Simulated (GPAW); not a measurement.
**Energy-loss spectra of Mg at finite momentum**

What would EELS show for Mg at finite q?

Main program and level: GPAW 26.7.0; DFT, PBE, plane-wave PAW (GPAW data sets), scalar-relativistic, RPA, finite momentum transfer.

## 1. Set-up

The structure is hexagonal, space group P6_3/mmc (No. 194). The conventional cell has a = 3.209 Å, b = 3.209 Å, c = 5.210 Å, α = 90.00°, β = 90.00°, γ = 120.00°. Mg has 12 Mg at 3.20 to 3.21 Å nearest.

## 2. Ground state

First the ground state: is it a metal or has it a gap?

This step: DFT, PBE, plane-wave PAW (GPAW data sets), scalar-relativistic, ground state (GPAW 26.7.0).

Input file gs.py:

```python
from ase import Atoms
from ase.dft.bandgap import bandgap
from gpaw import GPAW, PW, FermiDirac

atoms = Atoms(['Mg', 'Mg'],
              cell=[[3.209300000000, 0.000000000000, 0.000000000000],
                    [-1.604650000000, 2.779335328400, 0.000000000000],
                    [0.000000000000, 0.000000000000, 5.210300000000]],
              scaled_positions=[[0.666666666700, 0.333333333300, 0.750000000000],
                                [0.333333333300, 0.666666666700, 0.250000000000]],
              pbc=[True, True, True])
atoms.calc = GPAW(mode=PW(500), xc='PBE', kpts={'size': (12, 12, 5), 'gamma': True},
                  occupations=FermiDirac(0.05), maxiter=150, txt='gs.txt')
print('energy (eV)', atoms.get_potential_energy())
print('Fermi level (eV)', atoms.calc.get_fermi_level())
print('valence electrons', atoms.calc.get_number_of_electrons())
print('gap (eV)', bandgap(atoms.calc, output=None)[0])
print('direct gap (eV)', bandgap(atoms.calc, direct=True, output=None)[0])
atoms.calc.write('gs.gpw')
```

Command:

```bash
$ OMP_NUM_THREADS=1 python gs.py
```

Numbers of over 12 decimals in the logs are rounded to 6 here.

Log:

```text
__  _  _
 | _ |_)|_||  |
 |__||  | ||/\| - 26.7.0

Versions:
  Python: 3.12.14
  ASE:    3.29.0
  Numpy:  2.5.5
  Scipy:  1.18.1
  Libxc:  7.0.0

Input parameters:
  mode=PW(ecut=500.0),
  kpts=MonkhorstPack(size=(12, 12, 5), gamma=True),
  maxiter=150,
  occupations=Occupations(name='fermi-dirac', width=0.05, fixmagmom=False),
  xc=XC(name='PBE')

Diagonalizing LCAO Hamiltonian
Converting LCAO to pw mode

[...]
| band index |      eig [eV] | occ [0-2] |
|          0 |       -72.653 |     2.000 |
|        ... |               |           |
|          3 |       -39.418 |     2.000 |
|          4 |       -39.418 |     2.000 |
[...]
|         14 |        14.451 |     0.000 |
|         15 |        16.829 |     0.000 |

No gap
No difference between direct/indirect transitions

--- standard output ---
energy (eV) -3.227504
Fermi level (eV) 3.412514
valence electrons 20.0
gap (eV) 0.0
direct gap (eV) 0.0
[key lines of the parts left out:]
Converged in 8 steps
Free energy:      -3.231855
dipole moment: (0.000000, 0.000000, 0.000000)  # |e|*Ang
```

Elapsed: 25 s, on 1 thread of Arm Neoverse V1, shared host; peak memory 0.17 GiB.

Numbers from this step:

| Item | Value |
| --- | --- |
| energy | -3.228 eV |
| Fermi energy | 3.413 eV |
| electrons | 20 |

There are states at the Fermi level within the smearing, so the occupations stay smeared.

## 3. Bands for the response

At the fixed density, many empty bands are solved on the mesh of the response, since the spectrum sums over them.

This step: DFT, PBE, plane-wave PAW (GPAW data sets), scalar-relativistic, bands at fixed density (GPAW 26.7.0).

Input file nscf.py:

```python
from ase.dft.bandgap import bandgap
from gpaw import GPAW, FermiDirac

calc = GPAW('gs.gpw').fixed_density(kpts={'size': (18, 18, 9), 'gamma': True}, nbands=56, convergence={'bands': 50},
                                    occupations=FermiDirac(0.05), txt='nscf.txt')
print('gap (eV)', bandgap(calc, output=None)[0])
print('direct gap (eV)', bandgap(calc, direct=True, output=None)[0])
print('top band over the Fermi level (eV)', min(calc.get_eigenvalues(kpt=k)[49] for k in range(len(calc.get_ibz_k_points()))) - calc.get_fermi_level())
calc.write('full.gpw', mode='all')
```

Command:

```bash
$ OMP_NUM_THREADS=1 python nscf.py
```

Log:

```text
Diagonalizing LCAO Hamiltonian
Converting LCAO to pw mode
convergence criteria:
- Maximum integral of absolute [eigenst]ate change: 4e-08 eV^2 / valence electron
maximum number of iterations: 150

SCF iterations
|iter     |      energy | eigst |  dens |
|iter:   1||             | +3.88 |       |
|iter:   2||             | +2.61 |       |
|iter:   3||             | +1.57 |       |
[...]
|iter:  11||             | -6.77 |       |
|iter:  12||             | -7.37 |       |
|iter:  13||             | -7.81c|       |
SCF steps: 13
  __  _  _
 | _ |_)|_||  |
 |__||  | ||/\| - 26.7.0

Versions:
  Python: 3.12.14
  ASE:    3.29.0
  Numpy:  2.5.5
  Scipy:  1.18.1
  Libxc:  7.0.0

Input parameters:
  mode=PW(ecut=500.0),
  convergence={'bands': 50},
  gpts=array([18, 18, 27]),
  kpts=MonkhorstPack(size=(18, 18, 9), gamma=True),
  maxiter=150,
  nbands=56,
  occupations=Occupations(name='fermi-dirac', width=0.05, fixmagmom=False),
  parallel={},
  xc=XC(name='PBE')

--- standard output ---
gap (eV) 0.0
direct gap (eV) 0.0
top band over the Fermi level (eV) 41.155206
```

The job ended after 7.6 min (1 thread; peak memory 0.5 GiB).

## 4. Loss at finite momentum

At finite momentum transfer the loss function −Im 1/ε shows plasmons and single-particle transitions.

This step: DFT, PBE, plane-wave PAW (GPAW data sets), scalar-relativistic, RPA, finite momentum transfer (GPAW 26.7.0).

Input file eels.py:

```python
import numpy as np
from gpaw.response.df import DielectricFunction

df = DielectricFunction('full.gpw', frequencies={'type': 'nonlinear', 'domega0': 0.03, 'omega2': 8},
                        ecut=60,
                        eta=0.2,
                        nbands=50,
                        txt='df.txt')
for i, q_c in enumerate([[0.0555555556, 0.0000000000, 0.0000000000], [0.1111111111, 0.0000000000, 0.0000000000], [0.1666666667, 0.0000000000, 0.0000000000], [0.2222222222, 0.0000000000, 0.0000000000], [0.3333333333, 0.0000000000, 0.0000000000], [0.3888888889, 0.0000000000, 0.0000000000]]):
    df.get_eels_spectrum(xc='RPA', q_c=np.array(q_c), filename=f'eels_{i}.csv')
```

Command:

```bash
$ OMP_NUM_THREADS=1 python eels.py
```

Log:

```text
Using integrator: PointIntegrator
NonLinearFrequencyDescriptor(from 0.000 to 123.951 eV, 558 points)
Nonperiodic BCs:  [False False False]
Using integrator: PointIntegrator
NonLinearFrequencyDescriptor(from 0.000 to 123.951 eV, 558 points)
Nonperiodic BCs:  [False False False]
Using integrator: PointIntegrator

Calculating chi0 body with:
    Ground state adapter containing:
    Number of spins: 1
    Number of kpoints: 2916
    Number of irreducible kpoints: 293
    Number of completely occupied states: 8
    Number of partially occupied states: 12

    Linear response parametrization:
    q_c: [0.0555555556, 0.0, 0.0]
    Number of frequency points: 558
    Planewave cutoff: 60.0
    Number of bands: 50
    Number of planewaves: 41
    Broadening (eta): 0.2

Integrating chi0 body.

Symmetries of q_c:
    Direct symmetries (Uq -> q): 2
    Indirect symmetries (TUq -> q): 0
In total 2 allowed symmetries.

1539 groups of equivalent kpoints. 47.222222% reduction.

Integral kind: spectral function
```

Elapsed: 16 min, on 1 thread; peak memory 0.26 GiB.

Read-outs, printed or worked out from the files:

- centre of weight of the strongest loss peak in the window: 10.44 eV

The loss function −Im 1/ε(q,E) has structure finer than the step of the table below, so its rows give means over 2 eV, whole bins alone (the curve runs from 0 to 36 eV). Peaks (eV: height): q = 0.13 Å⁻¹ 10.4: 13.2; q = 0.25 Å⁻¹ 10.6: 12.5; q = 0.38 Å⁻¹ 10.8: 12.3; q = 0.50 Å⁻¹ 11.1: 11.6; q = 0.75 Å⁻¹ 12.2: 9.25.

The momentum lies along (0.87, 0.50, 0.00); sum at mesh points, not converged in k. Table of loss function −Im 1/ε(q,E) by energy loss; means over each step:

```csv
energy loss (eV),q = 0.13 Å⁻¹,q = 0.25 Å⁻¹,q = 0.38 Å⁻¹,q = 0.50 Å⁻¹,q = 0.75 Å⁻¹,q = 0.88 Å⁻¹
2,0.0139,0.0208,0.0347,0.0459,0.0602,0.0623
4,0.0325,0.0324,0.0438,0.0726,0.113,0.124
6,0.0843,0.0790,0.0733,0.0859,0.184,0.200
8,0.356,0.312,0.254,0.199,0.254,0.332
10,5.65,5.28,4.35,2.46,0.484,0.454
12,1.20,1.49,2.28,3.92,4.68,2.71
14,0.183,0.197,0.223,0.275,0.729,2.24
16,0.0810,0.0835,0.0899,0.100,0.157,0.247
18,0.0481,0.0495,0.0520,0.0559,0.0742,0.0945
20,0.0347,0.0353,0.0365,0.0390,0.0478,0.0540
22,0.0310,0.0312,0.0320,0.0332,0.0359,0.0391
24,0.0277,0.0285,0.0292,0.0292,0.0269,0.0259
26,0.0190,0.0191,0.0188,0.0184,0.0179,0.0182
28,0.0151,0.0150,0.0148,0.0144,0.0142,0.0128
30,0.0132,0.0125,0.0120,0.0115,0.0104,0.0100
32,0.0110,0.0109,0.0107,0.0107,0.00997,0.0106
34,0.00931,0.00904,0.00915,0.00882,0.00914,0.00988
```

## 5. Loss with ALDA

ALDA on top of RPA lets exchange and correlation respond too.

This step: DFT, PBE, plane-wave PAW (GPAW data sets), scalar-relativistic, linear-response TDDFT with the ALDA kernel, finite momentum transfer (GPAW 26.7.0).

eels.py: that of step 4 with these lines changed.

```diff
@@ -9,2 +9,2 @@
 for i, q_c in enumerate([[0.0555555556, 0.0000000000, 0.0000000000], [0.1111111111, 0.0000000000, 0.0000000000], [0.1666666667, 0.0000000000, 0.0000000000], [0.2222222222, 0.0000000000, 0.0000000000], [0.3333333333, 0.0000000000, 0.0000000000], [0.3888888889, 0.0000000000, 0.0000000000]]):
-    df.get_eels_spectrum(xc='RPA', q_c=np.array(q_c), filename=f'eels_{i}.csv')
+    df.get_eels_spectrum(xc='ALDA', q_c=np.array(q_c), filename=f'eels_{i}.csv')
```

Command:

```bash
$ OMP_NUM_THREADS=1 python eels.py
```

Log:

```text
Using integrator: PointIntegrator
NonLinearFrequencyDescriptor(from 0.000 to 123.951 eV, 558 points)
Nonperiodic BCs:  [False False False]
Using integrator: PointIntegrator
NonLinearFrequencyDescriptor(from 0.000 to 123.951 eV, 558 points)
Nonperiodic BCs:  [False False False]
Using integrator: PointIntegrator

Calculating chi0 body with:
    Ground state adapter containing:
    Number of spins: 1
    Number of kpoints: 2916
    Number of irreducible kpoints: 293
    Number of completely occupied states: 8
    Number of partially occupied states: 12

    Linear response parametrization:
    q_c: [0.0555555556, 0.0, 0.0]
    Number of frequency points: 558
    Planewave cutoff: 60.0
    Number of bands: 50
    Number of planewaves: 41
    Broadening (eta): 0.2

Integrating chi0 body.

Symmetries of q_c:
    Direct symmetries (Uq -> q): 2
    Indirect symmetries (TUq -> q): 0
In total 2 allowed symmetries.

1539 groups of equivalent kpoints. 47.222222% reduction.

Integral kind: spectral function
```

Elapsed: 16 min, on 1 thread; peak memory 0.45 GiB.

The loss function −Im 1/ε(q,E) has structure finer than the step of the table below, so its rows give means over 2.5 eV, whole bins alone (the curve runs from 0 to 36 eV). Peaks (eV: height): q = 0.13 Å⁻¹ 10.45: 13.6; q = 0.25 Å⁻¹ 10.52: 12.8; q = 0.38 Å⁻¹ 10.74: 12.8; q = 0.50 Å⁻¹ 10.95: 12.1; q = 0.75 Å⁻¹ 11.87: 9.60.

The momentum lies along (0.87, 0.50, 0.00); sum at mesh points, not converged in k. Loss function −Im 1/ε(q,E) against energy loss; means over each step:

```csv
energy loss (eV),q = 0.13 Å⁻¹,q = 0.25 Å⁻¹,q = 0.38 Å⁻¹,q = 0.50 Å⁻¹,q = 0.75 Å⁻¹,q = 0.88 Å⁻¹
2.5,0.0174,0.0229,0.0396,0.0582,0.0841,0.0926
5.0,0.0513,0.0501,0.0543,0.0864,0.167,0.192
7.5,0.241,0.223,0.196,0.167,0.290,0.368
10.0,4.98,4.83,4.50,3.76,0.861,0.637
12.5,0.668,0.770,1.01,1.60,3.85,3.58
15.0,0.112,0.117,0.126,0.144,0.246,0.428
17.5,0.0507,0.0519,0.0540,0.0576,0.0768,0.0981
20.0,0.0319,0.0322,0.0330,0.0347,0.0414,0.0460
22.5,0.0253,0.0257,0.0263,0.0267,0.0274,0.0286
25.0,0.0167,0.0168,0.0171,0.0174,0.0166,0.0166
27.5,0.0118,0.0120,0.0119,0.0119,0.0121,0.0120
30.0,0.0100,0.00979,0.00954,0.00939,0.00904,0.00906
32.5,0.00797,0.00793,0.00803,0.00816,0.00849,0.00928
```

The centre of weight of the strongest loss peak stays at 10.4 eV, at about the same cost with the bands' step included (this step alone took 16 min, against 16 min).

## 6. Summary of results

| Quantity | Value |
| --- | --- |
| centre of weight of the strongest loss peak in the window (loss at finite momentum, q = 0.13 per Å) | 10.4 eV |
| centre of weight of the strongest loss peak in the window (loss with ALDA, q = 0.13 per Å) | 10.4 eV |

**Reading.** The centre of weight of the loss peak changes by under 1 % in “loss with ALDA”. At q = 0.13 Å⁻¹ the loss function has distinct maxima near 10.4 eV. Loss at finite momentum: the centre of weight of the main loss peak, taken over the points above half height, moves from 10.4 eV at q = 0.13 Å⁻¹ to 12.9 eV at 0.88 Å⁻¹. Loss with ALDA: the centre of weight of the main loss peak, taken over the points above half height, moves from 10.4 eV at q = 0.13 Å⁻¹ to 12.6 eV at 0.88 Å⁻¹. Heights and fine structure depend on the k-mesh and the broadening typed. The window ends at 36 eV, and stronger loss can lie above it. 

[Machine, clock and banner lines and Python warnings are left out of the logs.]

[Logs are printed without paths, hosts, clocks, repeated set-up lines and the standing remarks that a program may print on its own settings, such as how far it seeks lower states.]

[Hosts, paths, dates, database ids (printed as entryN), source tags and the programs' standing remarks are cut or masked in the printed files.]
